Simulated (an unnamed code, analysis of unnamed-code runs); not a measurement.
**Moving an added hole between O sites in BaTiO3 (Amm2)**

Question: does an added hole stay on the O atom where it is started in BaTiO3 (Amm2), and if so, how high is the barrier for a hop to another O site nearby? Model: a cell of 60 host atoms.

Main program and level: unnamed code; plane-wave PAW DFT, PBEsol+U; relaxation of all atoms of a supercell at fixed charge in a uniform background; PAW set soft_1.

Report form: the programs' logs are mostly left out.

## 1. Starting point

The cell holds 60 atoms: 12 Ba, 12 Ti and 36 O. Its edges and angles: a = 11.850 Å, b = 8.016 Å, c = 8.016 Å, α = 89.8°, β = 90.0°, γ = 90.0°. It derives from BaTiO3 (space group Amm2). Nearest the centre at fractional (0.500, 0.368, 0.868): Ti27 at 1.25 Å, O28 at 1.39 Å, O29 at 1.39 Å, O50 at 2.43 Å, O30 at 2.43 Å, Ba51 at 2.49 Å, Ba31 at 2.49 Å, O39 at 3.18 Å.

Hubbard terms: O p 6.0 eV. They were chosen, not fitted, to curb self-interaction in the shells named, the trial site's among them. The two sites are O28 and O29. The cell's shortest repeat is 8.0 Å.

## 2. The cell without the carrier

The neutral cell is relaxed first, from small random displacements, so that bond lengths and moments with the carrier can be set beside those of a relaxed cell without it.

neutral.relax/input.yaml reads:

```yaml
crystal:
  lattice:
    - [11.85024361, 0.0, 0.0]
    - [0.0, 5.65789993, 5.67831902]
    - [0.0, -5.65789993, 5.67831902]
  atoms:
    - { symbol: Ba, position: [0.0, 0.001857, 0.001857] }
    - { symbol: Ti, position: [0.166667, 0.258241, 0.258241] }
    - { symbol: O, position: [0.166667, 0.490696, 0.245152] }
    - { symbol: O, position: [0.166667, 0.245152, 0.490696] }
    - { symbol: O, position: [0.0, 0.244004, 0.244004] }
    - { symbol: Ba, position: [0.0, 0.001857, 0.501857] }
    - { symbol: Ti, position: [0.166667, 0.258241, 0.758241] }
    - { symbol: O, position: [0.166667, 0.490696, 0.745152] }
[... 48 atom lines left out ...]
    - { symbol: Ti, position: [0.833333, 0.758241, 0.758241] }
    - { symbol: O, position: [0.833333, 0.990696, 0.745152] }
    - { symbol: O, position: [0.833333, 0.745152, 0.990696] }
    - { symbol: O, position: [0.666667, 0.744004, 0.744004] }
basis:
  ecutwfc: 420
  xc_grid: 2
hamiltonian:
  xc: pbesol
  hubbard:
    sites: [{ species: O, l: p, u_eff: 6.0 }]
    projectors: ortho-atomic
  pseudopotentials: { kind: paw, paw: { folder: soft_1 }, xc_functional: pbe }
kpoints:
  mp_grid: { grid: [1, 1, 1] }
scf:
  occupations: { method: fermi_dirac, width: 0.01 }
  max_iter: 120
  lower_state_search: "off"
output:
  forces: true
relax:
  f_tol: 0.02
  max_steps: 70
  random_displacement: { amplitude: 0.04, seed: 4489 }
checkpoint:
  write: "../neutral.relax.run"
  compress: false
  write_wavefunctions: true
  write_every: 100000
```

Command:

```console
$ dft run input.yaml --threads 8 --pin off --max-ram 18841MiB --backend cpu --events-out ev --progress --plain --runs-dir out
```

Elapsed: 22 s, on 8 threads of Arm Neoverse V2, shared host; peak memory 1.1 GiB.

The largest displacement from an ideal site is 0.088 Å. The cell has lost symmetry on the way: at this sampling the host distorts without any carrier, the carrier can change that, and the distances below mix its own distortion with the host's.

## 3. The hole on the first site

The nearest neighbour or neighbours of the site start displaced and the site's starting moment is changed by the carrier's spin, since a carrier doesn't trap itself in the undistorted lattice.

A.relax/input.yaml reads:

```yaml
crystal:
  lattice:
    - [11.85024361, 0.0, 0.0]
    - [0.0, 5.65789993, 5.67831902]
    - [0.0, -5.65789993, 5.67831902]
  atoms:
    - { symbol: Ba, position: [0.003345, 0.004572, 0.004151] }
    - { symbol: Ti, position: [0.1737, 0.260349, 0.26007] }
    - { symbol: O, position: [0.163013, 0.490386, 0.239829] }
    - { symbol: O, position: [0.162998, 0.240116, 0.490097] }
    - { symbol: O, position: [-0.003713, 0.245197, 0.244848] }
    - { symbol: Ba, position: [0.003336, 0.004504, 0.50422] }
    - { symbol: Ti, position: [0.173711, 0.260438, 0.759999] }
    - { symbol: O, position: [0.162979, 0.490481, 0.739784] }
[... 48 atom lines left out ...]
    - { symbol: Ti, position: [0.840386, 0.76039, 0.760116] }
    - { symbol: O, position: [0.829698, 0.990461, 0.739993] }
    - { symbol: O, position: [0.82969, 0.740183, 0.990142] }
    - { symbol: O, position: [0.662942, 0.745175, 0.74485] }
total_charge: 1
basis:
  ecutwfc: 420
  xc_grid: 2
hamiltonian:
  xc: pbesol
  hubbard:
    sites: [{ species: O, l: p, u_eff: 6.0 }]
    projectors: ortho-atomic
  pseudopotentials: { kind: paw, paw: { folder: soft_1 }, xc_functional: pbe }
kpoints:
  mp_grid: { grid: [1, 1, 1] }
magnetization:
  spin_polarized: true
  initial_magnetization: 1
  spin_locking: { lock_magnetization: hard }
scf:
  occupations: { method: fermi_dirac, width: 0.01 }
  max_iter: 120
  lower_state_search: "off"
output:
  forces: true
relax:
  f_tol: 0.015
  max_steps: 70
  escape_saddle: false
checkpoint:
  write: "../A.relax.run"
  compress: false
  write_wavefunctions: true
  write_every: 100000
```

Run time: 92 s. Hardware: 8 threads; peak memory 1.6 GiB.

Relaxation path:

| step | energy less that of the first step (eV) | largest force component (eV/Å) |
| --- | --- | --- |
| 1 | 0.0000 | 7.6694 |
| 2 | -0.6488 | 2.1436 |
| 3 | -1.1385 | 1.8242 |
| 4 | -0.5941 | 2.6404 |
| 5 | -1.3372 | 0.2844 |
| 6 | -1.3522 | 0.1341 |
| 7 | -1.3586 | 0.0809 |
| 8 | -1.3609 | 0.0384 |
| 9 | -1.3618 | 0.0381 |
| 10 | -1.3622 | 0.0235 |
| 11 | -1.3623 | 0.0097 |

Relaxation step 4 was tried and not accepted.

The atoms that moved most (Å):

| atom | dx | dy | dz | length |
| --- | --- | --- | --- | --- |
| Ti37 | -0.024 | -0.139 | -0.146 | 0.203 |
| O50 | -0.049 | 0.062 | 0.050 | 0.093 |
| O30 | 0.038 | 0.064 | 0.052 | 0.091 |
| O60 | -0.051 | -0.027 | -0.037 | 0.069 |
| Ba36 | -0.026 | 0.039 | -0.047 | 0.066 |
| Ba21 | -0.044 | -0.038 | 0.025 | 0.063 |
| O38 | 0.005 | 0.041 | 0.045 | 0.061 |
| O40 | 0.038 | -0.028 | -0.038 | 0.061 |

The moves above count from the input, in which the site's nearest neighbours were already displaced; the distances below compare with the cell without the carrier.

Distances from O28 without and with the hole:

| atom | without (Å) | with (Å) |
| --- | --- | --- |
| Ti27 | 1.85 | 2.11 |
| Ti37 | 2.17 | 2.18 |
| Ba36 | 2.68 | 2.74 |
| O50 | 2.79 | 2.72 |

The largest changes of the moments are 0.80 μB on O28, 0.04 μB on O50 and 0.03 μB on O60. The largest part sits on the chosen site.

## 4. The hole on the second site

The same start is made on the second site, to get the end of the hop.

B.relax/input.yaml reads:

```yaml
crystal:
  lattice:
    - [11.85024361, 0.0, 0.0]
    - [0.0, 5.65789993, 5.67831902]
    - [0.0, -5.65789993, 5.67831902]
  atoms:
    - { symbol: Ba, position: [0.003345, 0.004572, 0.004151] }
    - { symbol: Ti, position: [0.1737, 0.260349, 0.26007] }
[... 24 atom lines left out ...]
    - { symbol: Ti, position: [0.507013, 0.262337, 0.728858] }
    - { symbol: O, position: [0.496329, 0.490472, 0.7398] }
    - { symbol: O, position: [0.496343, 0.240235, 0.990038], spin: 1.0 }
    - { symbol: O, position: [0.329613, 0.245234, 0.744782] }
    - { symbol: Ba, position: [0.336652, 0.504477, 0.004175] }
[... 18 atom lines left out ...]
    - { symbol: O, position: [0.662923, 0.245231, 0.744776] }
[... 9 atom lines left out ...]
    - { symbol: O, position: [0.662942, 0.745175, 0.74485] }
total_charge: 1
basis:
  ecutwfc: 420
  xc_grid: 2
hamiltonian:
  xc: pbesol
  hubbard:
    sites: [{ species: O, l: p, u_eff: 6.0 }]
    projectors: ortho-atomic
  pseudopotentials: { kind: paw, paw: { folder: soft_1 }, xc_functional: pbe }
kpoints:
  mp_grid: { grid: [1, 1, 1] }
magnetization:
  spin_polarized: true
  initial_magnetization: 1
  spin_locking: { lock_magnetization: hard }
scf:
  occupations: { method: fermi_dirac, width: 0.01 }
  max_iter: 120
  lower_state_search: "off"
output:
  forces: true
relax:
  f_tol: 0.015
  max_steps: 70
  escape_saddle: false
checkpoint:
  write: "../B.relax.run"
  compress: false
  write_wavefunctions: true
  write_every: 100000
```

Elapsed: 95 s, on 8 threads; peak memory 1.6 GiB.

Distances from O29 without and with the hole:

| atom | without (Å) | with (Å) |
| --- | --- | --- |
| Ti27 | 1.85 | 2.11 |
| Ti22 | 2.17 | 2.18 |
| Ba21 | 2.68 | 2.74 |
| O50 | 2.79 | 2.72 |

The largest changes of the moments are 0.80 μB on O29, 0.04 μB on O50 and 0.03 μB on O45. The largest part sits on the chosen site.

## 5. Points on the line between the two structures

All atoms move on the straight line between the two relaxed structures, 3.29 amu^1/2 Å long in mass-weighted terms. Each point starts from the state of the point before, once from either end, so that both localised states can be followed; the midpoint is also started with the carrier shared.

A.x0500/input.yaml reads:

```yaml
crystal:
  lattice:
    - [11.85024361, 0.0, 0.0]
    - [0.0, 5.65789993, 5.67831902]
    - [0.0, -5.65789993, 5.67831902]
  atoms:
    - { symbol: Ba, position: [0.00354, 0.004608, 0.00372] }
    - { symbol: Ti, position: [0.173595, 0.260177, 0.260126] }
[... 24 atom lines left out ...]
    - { symbol: Ti, position: [0.505368, 0.248484, 0.748182] }
    - { symbol: O, position: [0.496352, 0.492411, 0.741019], spin: 1.0 }
    - { symbol: O, position: [0.496351, 0.24132, 0.992109] }
    - { symbol: O, position: [0.332853, 0.24976, 0.749456] }
    - { symbol: Ba, position: [0.335219, 0.506808, 0.006503] }
[... 18 atom lines left out ...]
    - { symbol: O, position: [0.658788, 0.249531, 0.74923] }
[... 9 atom lines left out ...]
    - { symbol: O, position: [0.66082, 0.742746, 0.743473] }
total_charge: 1
basis:
  ecutwfc: 420
  xc_grid: 2
hamiltonian:
  xc: pbesol
  hubbard:
    sites: [{ species: O, l: p, u_eff: 6.0 }]
    projectors: ortho-atomic
  pseudopotentials: { kind: paw, paw: { folder: soft_1 }, xc_functional: pbe }
kpoints:
  mp_grid: { grid: [1, 1, 1] }
magnetization:
  spin_polarized: true
  initial_magnetization: 1
  spin_locking: { lock_magnetization: hard }
scf:
  occupations: { method: fermi_dirac, width: 0.01 }
  max_iter: 120
  lower_state_search: "off"
output:
  forces: true
  eigenvalues: true
  eigenstates: { localisation: true }
  write_density: true
  write_potential: true
  volumetric_format: npy
checkpoint:
  read: "../A.x0375.run"
  write: "../A.x0500.run"
  compress: false
  write_wavefunctions: true
  write_every: 100000
```

Elapsed: 27 s, on 8 threads; peak memory 1.6 GiB.

From eigenstates.tsv, first k-point; energies on the run's zero. The participation number counts the atoms that a state is spread over, of 60; bands count from 0.

| spin | band | energy (eV) | occupation | participation | largest share on | share |
| --- | --- | --- | --- | --- | --- | --- |
| down | 233 | 8.431 | 1.00 | 22.7 | O10 | 0.09 |
| down | 234 | 8.458 | 1.00 | 9.5 | O33 | 0.15 |
| down | 235 | 8.521 | 1.00 | 17.0 | O3 | 0.08 |
| down | 236 | 8.529 | 1.00 | 16.1 | O49 | 0.08 |
| down | 237 | 8.594 | 1.00 | 5.6 | O29 | 0.37 |
| down | 238 | 8.671 | 1.00 | 4.7 | O29 | 0.42 |
| down | 239 | 10.351 | 0.00 | 2.6 | O28 | 0.60 |
| down | 240 | 11.668 | 0.00 | 5.8 | Ti27 | 0.35 |
| down | 241 | 11.737 | 0.00 | 11.4 | Ti37 | 0.16 |
| down | 242 | 11.804 | 0.00 | 17.6 | Ti27 | 0.13 |
| down | 243 | 11.902 | 0.00 | 18.3 | Ti17 | 0.09 |
| up | 234 | 8.429 | 1.00 | 22.3 | O10 | 0.09 |
| up | 235 | 8.455 | 1.00 | 9.4 | O23 | 0.15 |
| up | 236 | 8.517 | 1.00 | 17.8 | O3 | 0.07 |
| up | 237 | 8.526 | 1.00 | 16.7 | O49 | 0.08 |
| up | 238 | 8.572 | 1.00 | 5.9 | O29 | 0.36 |
| up | 239 | 8.659 | 1.00 | 4.8 | O29 | 0.42 |
| up | 240 | 11.664 | 0.00 | 7.7 | Ti27 | 0.31 |
| up | 241 | 11.700 | 0.00 | 8.7 | Ti27 | 0.27 |
| up | 242 | 11.809 | 0.00 | 17.9 | Ti27 | 0.13 |
| up | 243 | 11.904 | 0.00 | 18.3 | Ti17 | 0.09 |
| up | 244 | 11.935 | 0.00 | 13.3 | Ti52 | 0.14 |

Under PBEsol+U (6 eV) at the zone centre alone, the highest filled state is spin down, spread over 5 of 60 atoms, and the lowest empty one, 1.68 eV above it, is spin down, spread over 3 of 60 atoms.

The largest moments in the atoms' spheres: O28 0.74, O50 0.06, O30 0.04, Ti27 -0.03, O60 0.03, O40 0.02 μB.

Spin density in the bc plane at fractional x = 0.500, through the centre, with atoms of Ti and O within 0.45 Å of it.

Ten even steps from '0' (-0.38 × 1e-1 e/Å³) to '9' (7.62 × 1e-1 e/Å³), each cell a mean:
```
0000000000000000000000
0000000000000000000000
0000000000000000000000
0000000000000000000000
0000000000220000000000
0000000000791000000000
0000000000220000000000
0000000000000000000000
0000000000000000000000
0000000000000000000000
0000000000000000000000
0000000000000000000000
0000000000000000000000
0000000000000000000000
0000000000000000000000
0000000000000000000000
0000000000000000000000
0000000000000000000000
0000000000000000000000
0000000000000000000000
0000000000000000000000
0000000000000000000000
```
Columns run along b (8.0 Å), rows up along c (8.0 Å). Atoms in or near the plane, at fractional coordinates: Ti at (0.26, 0.26), O at (0.49, 0.24), O at (0.24, 0.49), Ti at (0.25, 0.75), O at (0.49, 0.74), O at (0.24, 0.99), Ti at (0.76, 0.26), O at (0.99, 0.24), O at (0.74, 0.49), Ti at (0.76, 0.76), O at (0.99, 0.74), O at (0.74, 0.99).

Valence density in the bc plane at fractional x = 0.500, through the centre, with atoms of Ti and O within 0.45 Å of it. It is the smooth field of the valence electrons, not physical close to the nuclei.

Ten even steps from '0' (0 e/Å³) to '9' (11 e/Å³), each cell a mean:
```
0000364000000003641000
0000121000000001210000
0000000000000000000000
1000122000110001331001
4100476101441003883013
6201598202663003884125
3100254101341001331013
0000000000000000000000
0000000000000000000000
0000122000000001210000
0000364100000003641000
0000353000000003631000
0000121000000001210000
0000000000000000000000
1000133100110001331000
4100399301441003883014
6200388302662003883026
3100133101331001331013
0000000000000000000000
0000000000000000000000
0000121000000001210000
0000364100000003641000
```
Columns run along b (8.0 Å), rows up along c (8.0 Å). Atoms in or near the plane, at fractional coordinates: Ti at (0.26, 0.26), O at (0.49, 0.24), O at (0.24, 0.49), Ti at (0.25, 0.75), O at (0.49, 0.74), O at (0.24, 0.99), Ti at (0.76, 0.26), O at (0.99, 0.24), O at (0.74, 0.49), Ti at (0.76, 0.76), O at (0.99, 0.74), O at (0.74, 0.99).

Electrostatic potential energy in the bc plane at fractional x = 0.500, through the centre, with atoms of Ti and O within 0.45 Å of it. With pseudopotentials it is smooth inside the atoms' cores, unlike the true potential.

Ten even steps from '_' (-34 eV) to '@' (15 eV), each cell a mean:
```
@@@@@@%%--__::##@@@@@@@@@@@@%%::__::##@@@@@@
@@@@@@@@##==**@@@@@@@@@@@@@@@@**--++%%@@@@@@
@@@@@@@@##**##%%@@@@@@@@@@@@@@##++++##%%@@@@
##%%@@##--::::++%%%%####%%@@##--....--##%%##
..++%%==..____::##++::..++%%**..____..++**::
__--##==______..**==____--%%**..____..++==__
::++%%++..____--##**::::++%%##--....--##**::
%%@@@@%%++====##%%@@%%%%@@@@%%##++++##%%@@%%
@@@@@@@@%%##%%@@@@@@@@@@@@@@@@@@%%%%@@@@@@@@
@@@@@@@@++--==@@@@@@@@@@@@@@@@++--++@@@@@@@@
@@@@@@%%::__..##@@@@@@@@@@@@%%::__::##@@@@@@
@@@@@@%%--__::##@@@@@@@@@@@@%%::__::##@@@@@@
@@@@@@@@**==++%%@@@@@@@@@@@@@@**==++%%@@@@@@
@@@@@@%%##++++##%%@@@@@@@@@@@@##++++##%%@@@@
##@@@@##--....--##%%####@@@@##--....--##@@##
..++%%++..____..**++::::++%%**..____..++++::
__--%%++..____..**--____==%%**..____..++==__
::**@@##--....==##**::::**@@##--....--##**::
%%@@@@@@##****##@@@@%%%%@@@@@@##++++##%%@@%%
@@@@@@@@@@%%%%@@@@@@@@@@@@@@@@@@%%%%@@@@@@@@
@@@@@@@@**--++@@@@@@@@@@@@@@@@**==++@@@@@@@@
@@@@@@%%::__..##@@@@@@@@@@@@%%::__::##@@@@@@
```
Columns run along b (8.0 Å; values clipped at the 3rd and 97th percentile), rows up along c (8.0 Å). Atoms in or near the plane, at fractional coordinates: Ti at (0.26, 0.26), O at (0.49, 0.24), O at (0.24, 0.49), Ti at (0.25, 0.75), O at (0.49, 0.74), O at (0.24, 0.99), Ti at (0.76, 0.26), O at (0.99, 0.24), O at (0.74, 0.49), Ti at (0.76, 0.76), O at (0.99, 0.74), O at (0.74, 0.99).

Free energies from the first end:

| started from | fraction | energy (eV) | moment change on O28 (μB) | on O29 (μB) |
| --- | --- | --- | --- | --- |
| first site | 0 | 0.000 | 0.80 | 0.00 |
| first site | 0.125 | 0.030 | 0.79 | 0.00 |
| first site | 0.25 | 0.116 | 0.78 | 0.00 |
| first site | 0.375 | 0.253 | 0.76 | 0.00 |
| first site | 0.5 | 0.436 | 0.74 | 0.00 |
| first site | 0.625 | 0.253 | 0.00 | 0.76 |
| second site | 0.875 | 0.030 | 0.00 | 0.79 |
| second site | 0.75 | 0.116 | 0.00 | 0.78 |
| second site | 0.625 | 0.253 | 0.00 | 0.76 |
| second site | 0.5 | 0.436 | 0.00 | 0.74 |
| second site | 0.375 | 0.253 | 0.76 | 0.00 |
| shared | 0.5 | 0.488 | 0.47 | 0.47 |
| second site | 1 | 0.000 | 0.00 | 0.80 |

## 6. Results

```yaml
barrier_forward: 0.44 eV
barrier_backward: 0.44 eV
distance_of_the_two_sites_without_the_carrier: 2.83 Å
carrier_at_the_midpoint: on one site
```

What this shows: On this line the hole must cross 0.44 eV to hop 2.83 Å; both ends have the same energy within 0.005 eV. At the midpoint the lowest state found keeps the carrier on one site, so the two localised curves cross in a cusp. This suggests weak coupling and a hop slower than the barrier alone implies, though U itself penalises the shared state. With an assumed attempt frequency of 1e13 per second the rate at 300 K would be 5e+05 per second for this barrier, if every crossing succeeded. A straight line need not be the lowest path, so the true barrier at this U can be lower, or higher if the ends can still break their symmetry. The neutral cell lost symmetry, so the energies belong to that distorted host. A shorter hop, 2.79 Å to O50, was not computed. No run compares the localised hole with one spread in the band, so its binding is unknown and the barrier may exceed it. The program's search for lower electronic states was switched off in all runs, so that each state is followed; none is shown to be the lowest at its structure. No image-charge correction is applied; it nearly cancels along the line while the charge stays localised. Keep in mind: sampling at the zone centre alone can move energies of charged and open-shell states by tenths of an eV or more in cells of this size; the images are only 8.0 Å apart; gap and trapping depend on the U chosen (O p 6.0 eV); spin–orbit coupling, which can matter with heavy atoms, is left out.

[Logs are printed without paths, hosts, clocks, repeated set-up lines and the standing remarks that a program may print on its own settings, such as how far it seeks lower states.]

[Hosts, paths, dates, database ids (printed as entryN), source tags and the programs' standing remarks are cut or masked in the printed files.]
